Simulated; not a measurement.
# G0W0 on several functionals: WO3 (P4/nmm), part 2 of 2

How much of the starting functional survives in the G0W0 gap of WO3 (P4/nmm)?

G0W0 on several functionals, plane waves, PAW. Known limits of the many-body steps: not at the basis limit; no spin-orbit coupling; coarse k mesh.

So far. Step 2 (G0W0 on LDA): The gap on the mesh goes from 0.52 eV to 1.54 eV, a correction of +1.01 eV. Between the two edge states, bare exchange in place of the xc potential would open the gap by 9.74 eV, and correlation takes back 8.72 eV.

The database entry behind the starting cell lists a temperature of 1200 K, so it need not match the best structure at ambient conditions.

In doubt: masses and optical values from hybrid runs of this build are listed as unsure (steps 3, 4), which bears on the screening that GW takes from such a start.

## (3) G0W0 on HSE06

The same correction from a different start measures what one shot leaves open.

This step: G0W0 on HSE06, plane waves, PAW.

The input, input.yaml:

```yaml
crystal:
  lattice:
    - [5.3031, 0.0, 0.0]
    - [0.0, 5.3031, 0.0]
    - [0.0, 0.0, 3.9348]
  atoms:
    - { symbol: W, position: [0.5, 0.0, 0.9353061385] }
    - { symbol: W, position: [0.0, 0.5, 0.0646938615] }
    - { symbol: O, position: [0.25, 0.75, 0.0] }
    - { symbol: O, position: [0.75, 0.75, 0.0] }
    - { symbol: O, position: [0.75, 0.25, 0.0] }
    - { symbol: O, position: [0.25, 0.25, 0.0] }
    - { symbol: O, position: [0.5, 0.0, 0.4904064853] }
    - { symbol: O, position: [0.0, 0.5, 0.5095935147] }
kpoints:
  mp_grid: { grid: [4, 4, 6] }
hamiltonian:
  xc: hse06
  pseudopotentials: { kind: paw, source: dft }
scf:
  occupations: { method: fixed }
gw:
  n_empty_bands: 658
  ecut_chi: 190.0
  qp_bands: [v2, c2]
  qp_kpoints: band_edges
  screening: { model: contour_deformation }
```

Run with:

```
$ dft run input.yaml --threads 4 --pin off --max-ram 138240MiB --backend cuda --events-out ev --progress --plain --runs-dir out --devices 1 --max-vram 26GiB
```

Numbers of over 12 decimals in the logs are rounded to 6 here.

The program printed:

```text
GPUs: using 1 of 1 available (devices: 1).
[...]
davidson cushion auto → on  (no smearing: the cushion is to keep the highest requested band from converging to the state above it; pin scf.eigensolver.cushion to override)
[...]
GPU FFT provider: cuFFT
GPU libraries: cuBLAS 13.8.2, cuFFT 12.4.0, cuSOLVER 12.3.4
Crystal: 8 atoms, lattice volume = 110.658 Å³
Basis set: ecut = 930 eV, 7099 PW (Γ)
Bands: 56, of which v1, the nominal top of the filled ones, is band 46 counted from 1 (45 counted from 0)
Symmetry: 16 space group operations
[...]
k-points: 24 of 96
[...]
GPU buffer pool allocated for 162000 grid points (all kernels)
[...]
SCF iter   1: F=—  HF=-39172.045255 eV  |F-HF|=—  |Δ(HF+E_count)|=         —  Δρ=1.11e-1  dr2=1.16e1  ethr=1.00e-1  ⟨swp⟩=4.7  Hψ=3935  notcnv=0
[...]
SCF iter   8: F=-39169.497799 eV  HF=-39169.497839 eV  |F-HF|=3.99e-5  |Δ(HF+E_count)|=   6.45e-5  Δρ=2.31e-4  dr2=3.94e-5  ethr=2.08e-7  ⟨swp⟩=3.0  Hψ=3312  notcnv=0
SCF 1 stopped early in 8 iterations: F = -39169.497799 eV  dr2 = 3.94e-5
[...]
GPU FFT provider: cuFFT
GPU libraries: cuBLAS 13.8.2, cuFFT 12.4.0, cuSOLVER 12.3.4
[...]
GPU buffer pool allocated for 162000 grid points (all kernels)
[...]
Free energy (F): -39168.495244 eV
Frozen-core exchange: fock
[...]
Internal energy: -39168.495244 eV  (E = F + TS)
E sigma→0 (E₀):  -39168.495244 eV
Fermi energy:    6.553716 eV
[...]
--- Band table (eV; the first three rows and the last of 24) ---
  k-point 0: bands = [... 42 lower, 5.2067, 5.3513, 5.3513, 6.5460, 8.3232, 9.2857, 9.2857, 12.8727]
  k-point 1: bands = [... 42 lower, 5.1434, 5.3590, 5.3590, 6.5480, 8.3283, 9.9715, 9.9715, 13.1911]
  k-point 2: bands = [... 42 lower, 5.3347, 5.8999, 5.8999, 6.5518, 8.3379, 11.2307, 11.2307, 13.5515]
  k-point 23: bands = [... 42 lower, 4.5365, 4.5365, 6.1915, 6.1915, 11.8725, 11.8725, 12.1341, 12.1341]
  guard bands above this table: 6 of the run's 56 bands. The solve was not asked for them (output.publish_guard_bands: true or output.eigenvalues: true publishes all)
[...]
0    45      5.3513   -26.1116     3.9314   -22.2832  0.7437     5.4541     5.4543  root
     0    46      6.5460   -26.5140     4.0738   -22.6080  0.7432     6.7134     6.7139  root
     0    47      8.3232   -14.9418    -4.2330   -19.4075  0.8093     8.5565     8.5560  root
     0    48      9.2857   -15.1331    -4.0577   -19.5633  0.8026     9.6595     9.6581  root
     1    45      5.3590   -26.0177     3.9206   -22.2003  0.7432     5.4621     5.4623  root
     1    46      6.5480   -26.5195     4.0750   -22.6125  0.7432     6.7156     6.7160  root
     1    47      8.3283   -14.9376    -4.2368   -19.4068  0.8093     8.5613     8.5608  root
     1    48      9.9715   -15.6895    -4.0900   -20.1813  0.7943    10.3751    10.3733  root
[...]
23    45      6.1915   -26.3394     3.9848   -22.4492  0.7453     6.2859     6.2861  root
    23    46      6.1915   -26.3394     3.9848   -22.4492  0.7453     6.2859     6.2861  root
    23    47     11.8725   -16.7932    -4.5627   -21.8030  0.7680    12.3228    12.3196  root
    23    48     11.8725   -16.7932    -4.5627   -21.8030  0.7680    12.3228    12.3196  root
```

Wall time 4.8 min (1 × NVIDIA H100 80GB HBM3 (shared by 3 runs) with 4 threads of AMD EPYC 7R13 (Zen 3), shared host); peak memory 6.4 GiB.

This step gave:

```
bands summed                                 : 704
RPA ε∞ on this mesh (eigenvalues)            : 3.707, 5.344, 5.344
plane waves in the screening matrix          : 653
q-points in the mesh                         : 96
G0W0 gap on the mesh                         : 1.833 eV
k of the valence top                         : 0, 0, -0.5
k of the conduction bottom                   : 0, 0, 0
starting gap on the mesh                     : 1.769 eV
Z at the valence top                         : 0.7432
Z at the conduction bottom                   : 0.8093
least direct G0W0 gap on the computed points : 1.842 eV
```

Against the run with 4×4×6 mesh, 658 empty bands, screening to 190 eV, hard PAW files on LDA, the gap moves by +0.30 eV, while the start moved by +1.25 eV.

## (4) G0W0 on PBE0

This step: G0W0 on PBE0, plane waves, PAW.

Changes to input.yaml since step 3:

```diff
@@ -17,3 +17,3 @@
 hamiltonian:
-  xc: hse06
+  xc: pbe0
   pseudopotentials: { kind: paw, source: dft }
```

The program printed:

```text
GPUs: using 1 of 1 available (devices: 1).
[...]
GPU FFT provider: cuFFT
GPU libraries: cuBLAS 13.8.2, cuFFT 12.4.0, cuSOLVER 12.3.4
Crystal: 8 atoms, lattice volume = 110.658 Å³
Basis set: ecut = 930 eV, 7099 PW (Γ)
Bands: 56, of which v1, the nominal top of the filled ones, is band 46 counted from 1 (45 counted from 0)
Symmetry: 16 space group operations
[...]
k-points: 24 of 96
[...]
1    47      8.6625   -14.9031    -4.1484   -19.0280  0.8221     8.6390     8.6390  root
     1    48     10.3336   -15.6531    -3.9907   -19.7773  0.8085    10.4673    10.4671  root
[...]
23    45      5.7983   -26.3471     3.8357   -22.8572  0.7617     6.1427     6.1442  root
    23    46      5.7983   -26.3471     3.8357   -22.8572  0.7617     6.1427     6.1442  root
    23    47     12.2609   -16.7729    -4.4218   -21.3821  0.7854    12.4487    12.4483  root
    23    48     12.2609   -16.7729    -4.4218   -21.3821  0.7854    12.4487    12.4483  root
[key lines of the parts left out:]
Free energy (F): -39163.992387 eV
Fermi energy:    6.159383 eV
```

The job ended after 5.4 min (1 × NVIDIA H100 80GB HBM3 (shared by 3 runs) with 4 threads; peak memory 6.3 GiB; 9.1 min of CPU time).

Numbers from this step:

- bands summed: 704
- RPA ε∞ on this mesh (eigenvalues): 3.502, 4.776, 4.776
- plane waves in the screening matrix: 653
- G0W0 gap on the mesh: 2.049 eV
- k of the valence top: 0, 0, -0.5
- k of the conduction bottom: 0, 0, 0
- starting gap on the mesh: 2.498 eV
- least direct G0W0 gap on the computed points: 2.058 eV

Against the run with 4×4×6 mesh, 658 empty bands, screening to 190 eV, hard PAW files on HSE06, the gap moves by +0.22 eV, while the start moved by +0.73 eV.

## (5) The starts together

All on the 4×4×6 mesh with 658 empty bands and screening to 190 eV. Times are wall times on 1 × NVIDIA H100 80GB HBM3 (shared by 3 runs) with 4 threads of AMD EPYC 7R13 (Zen 3), shared host, good to a factor of about two.

```
start  starting gap (eV)  shift (eV)  G0W0 gap (eV)  RPA ε∞ (harmonic mean)  Z (valence, conduction)     time
  LDA               0.52       +1.01           1.54                    7.03               0.69, 0.77  2.4 min
HSE06               1.77       +0.06           1.83                    4.66               0.74, 0.81  4.8 min
 PBE0               2.50       −0.45           2.05                    4.26               0.76, 0.82  5.4 min
```

The parts of the quasiparticle energy at the two band edges (eV; QP = start + Σx + Σc − Vxc):

```csv
run,edge,start,Σx,Σc,Vxc,Z,QP
LDA,valence top,7.25,-26.39,4.41,-21.66,0.69,6.93
LDA,conduction bottom,7.77,-15.47,-4.31,-20.48,0.77,8.47
HSE06,valence top,6.55,-26.54,4.08,-22.63,0.74,6.72
HSE06,conduction bottom,8.32,-14.94,-4.23,-19.41,0.81,8.56
PBE0,valence top,6.16,-26.55,3.93,-23.04,0.76,6.58
PBE0,conduction bottom,8.66,-14.91,-4.14,-19.03,0.82,8.63
```

For a hybrid start, Vxc holds its share of exact exchange.

## (6) Summary of results

| Item | Value |
| --- | --- |
| G0W0@LDA | 1.54 eV (start 0.52 eV) |
| G0W0@HSE06 | 1.83 eV (start 1.77 eV) |
| G0W0@PBE0 | 2.05 eV (start 2.50 eV) |
| known limits | not at the basis limit; no spin-orbit coupling; coarse k mesh |

The starting gaps span 1.97 eV and the G0W0 gaps 0.51 eV. Between LDA and PBE0, 0.51 eV of the 1.97 eV survives, 26 %. PBE0 screens less than LDA (ε∞ 4.26 against 7.03). Of the 0.51 eV by which its G0W0 gap is higher, the correlation part gives +0.65 eV, and exchange with the one-particle terms, which follow the orbitals, −0.14 eV. On PBE0 the correction is negative: that start lies above its own G0W0 value. The smallest correction, +0.06 eV, is on HSE06, the start nearest to reproducing itself. Bands and cutoff are finite, so the gap is not at the basis limit. The miss can reach some tenths of an eV and take either sign; the mesh is an error of its own. The 4×4×6 mesh is coarse for this cell (its supercell is 21 Å along the shortest edge). The RPA ε∞ on it, from the LDA start, is 4.71 and 9.32; such meshes misread the long-range screening, most where the gap is narrow. The program warns that the mesh is coarse for exact exchange, which bears on the hybrid start's gap. The many-body steps are scalar-relativistic: spin-orbit coupling is not in them.

[Paths, hosts, dates, memory and timing lines, banners, echoed tables and standing remarks are left out of the program output.]

[Logs are printed without paths, hosts, clocks, repeated set-up lines and the standing remarks that a program may print on its own settings, such as how far it seeks lower states.]

[Runs of the session that timed out or met a known fault of the program may be left out.]

[Cells called generated may have been cut or substituted from an entry of the Crystallography Open Database or the Materials Project.]

[Hosts, paths, dates, database ids (printed as entryN), source tags and the programs' standing remarks are cut or masked in the printed files.]
